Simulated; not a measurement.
# Dielectric function and optical constants of RbS3I (model structure), part 3 of 3

Wanted: where RbS3I (model structure) starts to absorb, how strongly, and its refractive index. The cell was made here by substitution or stacking, whether or not such a phase is known. It was built so: All K replaced by Rb and O replaced by S in the R3m structure of KIO3.

DFT, PBE, plane-wave PAW, default files, scalar-relativistic, independent-particle optical response without local fields.

So far, electronic dielectric constant ε∞, mean over x, y and z (by symmetry where fewer were run): step 4 (spectrum) 8.60.

## 5. Static response with local fields

Perturbation theory gives the static response with local fields and the functional's kernel, and it needs no empty bands.

This step: DFT, PBE, plane-wave PAW, default files, scalar-relativistic, static field response by perturbation theory with local fields.

Input file input.yaml:

```yaml
crystal:
  lattice:
    - [3.6202729712, 2.0901655745, 3.7708490357]
    - [-3.6202729712, 2.0901655745, 3.7708490357]
    - [0.0, -4.1803311489, 3.7708490357]
  atoms:
    - { symbol: I, position: [0.4828534355, 0.4828534355, 0.4828534355] }
    - { symbol: Rb, position: [0.0035695413, 0.0035695413, 0.0035695413] }
    - { symbol: S, position: [0.058937576, 0.5797697236, 0.5797697236] }
    - { symbol: S, position: [0.5797697236, 0.5797697236, 0.058937576] }
    - { symbol: S, position: [0.5797697236, 0.058937576, 0.5797697236] }
kpoints:
  mp_grid: { grid: [4, 4, 4] }
scf:
  occupations: { method: fixed }
hamiltonian:
  xc: pbe
  pseudopotentials: { kind: paw }
dielectric: {}
```

Started as:

```
$ dft run input.yaml --threads 4 --pin off --max-ram 8192MiB --backend cpu --events-out ev --progress --plain --runs-dir out
```

Numbers of over 12 decimals in the logs are rounded to 6 here.

What it wrote:

```text
[...]
Crystal: 5 atoms, lattice volume = 171.203 Å³
Basis set: ecut = 420 eV, 3373 PW (Γ), exchange–correlation on 80×80×80 points (8 copies of the dense FFT grid, shifted against one another)
Bands: 27, of which v1, the nominal top of the filled ones, is band 22 counted from 1 (21 counted from 0)
Symmetry: 6 space group operations
k-points: 24 of 64 (irreducible under 2 space group operations, time reversal used)
[...]
SCF iter   1: F=—  HF=-13486.332692 eV  |F-HF|=—  |Δ(HF+E_count)|=         —  Δρ=2.03e-3  dr2=6.58e-3  ethr=1.77e-3  ⟨swp⟩=5.4  Hψ=2865  notcnv=0  defer=62
[...]
SCF iter  10: F=-13486.332510 eV  HF=-13486.332510 eV  |F-HF|=2.36e-11  |Δ(HF+E_count)|=  6.73e-11  Δρ=6.21e-8  dr2=1.37e-11  ethr=1.00e-12  ⟨swp⟩=13.6  Hψ=3444  notcnv=0
SCF 1 converged in 10 iterations: F = -13486.332510 eV  dr2 = 1.37e-11
[...]
DFPT response loops at Γ: preconditioner auto → Resta (q_TF=auto, 2.175 Å⁻¹)  ε∞=11.8 (no band partly filled); β = 1.00, the filter's whole step (`scf.mixing.beta` (0.50) is not read by the response loops at its default; to damp them type it under 1.00, their step now; it binds the ground state too); Broyden in place of MSR1
── the response to a field inside a basis, on 8×8×8 k-points: an SCF that follows is theirs, and a resumed run solves both again ──
Bands: 23, of which v1, the nominal top of the filled ones, is band 22 counted from 1 (21 counted from 0)
k-points: 60
[...]
Eigensolver: Dense (60 Hₖ)
SCF iter   1: F=—  HF=-13486.331327 eV  |F-HF|=—  |Δ(HF+E_count)|=         —  Δρ=1.26e-4  dr2=3.26e-5  ethr=1.00e-1
[...]
SCF iter   4: F=-13486.331324 eV  HF=-13486.331324 eV  |F-HF|=1.70e-8  |Δ(HF+E_count)|=   1.89e-7  Δρ=4.40e-6  dr2=6.19e-8  ethr=1.89e-9
SCF 1 converged in 4 iterations: F = -13486.331324 eV  dr2 = 6.19e-8
[...]
SCF converged after 10 iterations
Free energy (F): -13486.332510 eV
[...]
Internal energy: -13486.332510 eV  (E = F + TS)
E sigma→0 (E₀):  -13486.332510 eV
Fermi energy:    3.214029 eV
[...]
--- Band table (eV; the first three rows and the last of 24) ---
  k-point 0: bands = [... 18 lower, 2.2103, 2.5126, 2.5126, 2.9853, 4.3991, 6.2400, 6.2400, 7.0398, ... 1 higher]
  k-point 1: bands = [... 18 lower, 2.0430, 2.3099, 2.3758, 2.7629, 4.9458, 5.8660, 6.5749, 7.6707, ... 1 higher]
  k-point 2: bands = [... 18 lower, 2.0178, 2.1320, 2.5448, 2.6518, 5.1737, 5.4265, 6.8534, 8.4896, ... 1 higher]
  k-point 23: bands = [... 18 lower, 2.5762, 2.9787, 2.9787, 3.2140, 3.6482, 4.7339, 4.7339, 8.0987, ... 1 higher]
--- Dielectric response (ions clamped): 3 representative field directions + reference, inside a basis on a mesh of 512 k-points (Σ response iterations 21) ---
  ε∞ (high-frequency dielectric tensor):
        8.234246    -0.000000    -0.000000
        0.000000     8.234246    -0.000000
       -0.000000    -0.000000     4.447251
  Born effective charges Z* (e; rows j = field, columns β = displacement):
    site 0:
         3.82205    0.00000    0.00000
        -0.00000    3.82205   -0.00000
         0.00000   -0.00000    1.29134
    site 1:
         1.34438    0.00000    0.00000
        -0.00000    1.34438   -0.00000
        -0.00000   -0.00000    1.15519
    site 2:
        -2.36855   -1.11962   -1.03120
        -1.11962   -1.07573   -0.59537
        -0.36085   -0.20834   -0.81551
    site 3:
        -0.42931    0.00000    0.00000
        -0.00000   -3.01497    1.19073
         0.00000    0.41667   -0.81551
    site 4:
        -2.36855    1.11962    1.03120
         1.11962   -1.07573   -0.59537
         0.36085   -0.20834   -0.81551
  Z* charge neutrality: 1.967e-3 e pre-enforcement
  solved inside a basis spanned on kpoints, on 8×8×8 k-points transformed towards the longest dipole: ε∞ is read to err by 3.4e-2, Z* by 3.0e-2 e (field_mesh: kpoints solves on kpoints); Z* is corrected for what the basis lacks
```

It took 21 s on 4 threads of Intel Xeon 6975P-C (Granite Rapids), shared host; peak memory 0.94 GiB.

Numbers from this step:

```
electronic dielectric constant ε∞, mean over x, y and z (by symmetry where fewer were run) : 6.972
```

ε∞ with local fields:

```
8.23 0.00 0.00
0.00 8.23 0.00
0.00 0.00 4.45
```

Diagonal elements. Born, by row:

| atom | Z*xx (e) | Z*yy (e) | Z*zz (e) |
| --- | --- | --- | --- |
| I1 | 3.822 | 3.822 | 1.291 |
| Rb2 | 1.344 | 1.344 | 1.155 |
| S3 | -2.369 | -1.076 | -0.816 |
| S4 | -0.429 | -3.015 | -0.816 |
| S5 | -2.369 | -1.076 | -0.816 |

The principal values of the ε∞ with local fields are 4.45, 8.23 and 8.23.

## 6. Outcome

```yaml
gap_on_the_path: 0.434 eV
least_direct_gap_on_the_path: 0.434 eV
electronic_dielectric_constant_eps_infinity_mean_over_x_y_and_z_by_symmetry_where_fewer_were_run_independent_particles: 8.60
absorption_onset_first_axis_alpha_over_1e4_cm_minus1_or_the_direct_gap_if_that_lies_higher: 0.661 eV
main_peak_of_im_epsilon_first_axis: 2.52 eV
photocurrent_from_vertical_transitions_in_a_film_500_nm_thick_on_a_perfect_mirror_two_passes_am1p5g_no_front_reflection_all_carriers_collected: 61.6 mA/cm²
electronic_dielectric_constant_eps_infinity_mean_over_x_y_and_z_by_symmetry_where_fewer_were_run_static_response_with_local_fields: 6.97
```

What this shows: At this level (PBE, independent particles) RbS3I has a mean ε∞ = 8.60 (6.97 with local fields) and n = 3.58 at 1550 nm (E ∥ x); absorption sets in near 0.7 eV, and Im ε peaks at 2.5 eV (E ∥ x). The cell grew by 1.7 % in volume. The gap on the path is direct, 0.43 eV. The absorption coefficient passes 10⁴ cm⁻¹ at 0.66 eV, in the infrared, so it absorbs across the visible. Distinct maxima of Im ε, read by a parabola through the highest points, lie at 2.52 eV (11), 7.04 eV (8.5) and 16.45 eV (1.2) for E ∥ x or y. The static values by axis are 10.41 (xy), 4.99 (z). The f-sum over the summed bands holds 38.0 of the cell's 44 electrons outside the frozen cores, 14 of which lie in bands more than 12 eV below the Fermi level, whose transitions come at higher energies. Up to 22 eV the strength has a mean oscillator energy of 4.9 eV, well above the main peak, so higher transitions carry much of it. A polished face would reflect 30 % of daylight and look grey (CIE x = 0.308, y = 0.327 under D65). In the base spectrum excitons and phonon-assisted transitions are missing, and so are local fields; PBE gaps are as a rule too small, which pulls the onset down and ε∞ up. In the base run ε includes the program's bounded estimate of what the bands above those summed add. Spin-orbit coupling is left out although heavy atoms are present.

[Logs are printed without paths, hosts, clocks, repeated set-up lines and the standing remarks that a program may print on its own settings, such as how far it seeks lower states.]

[Hosts, paths, dates, database ids (printed as entryN), source tags and the programs' standing remarks are cut or masked in the printed files.]
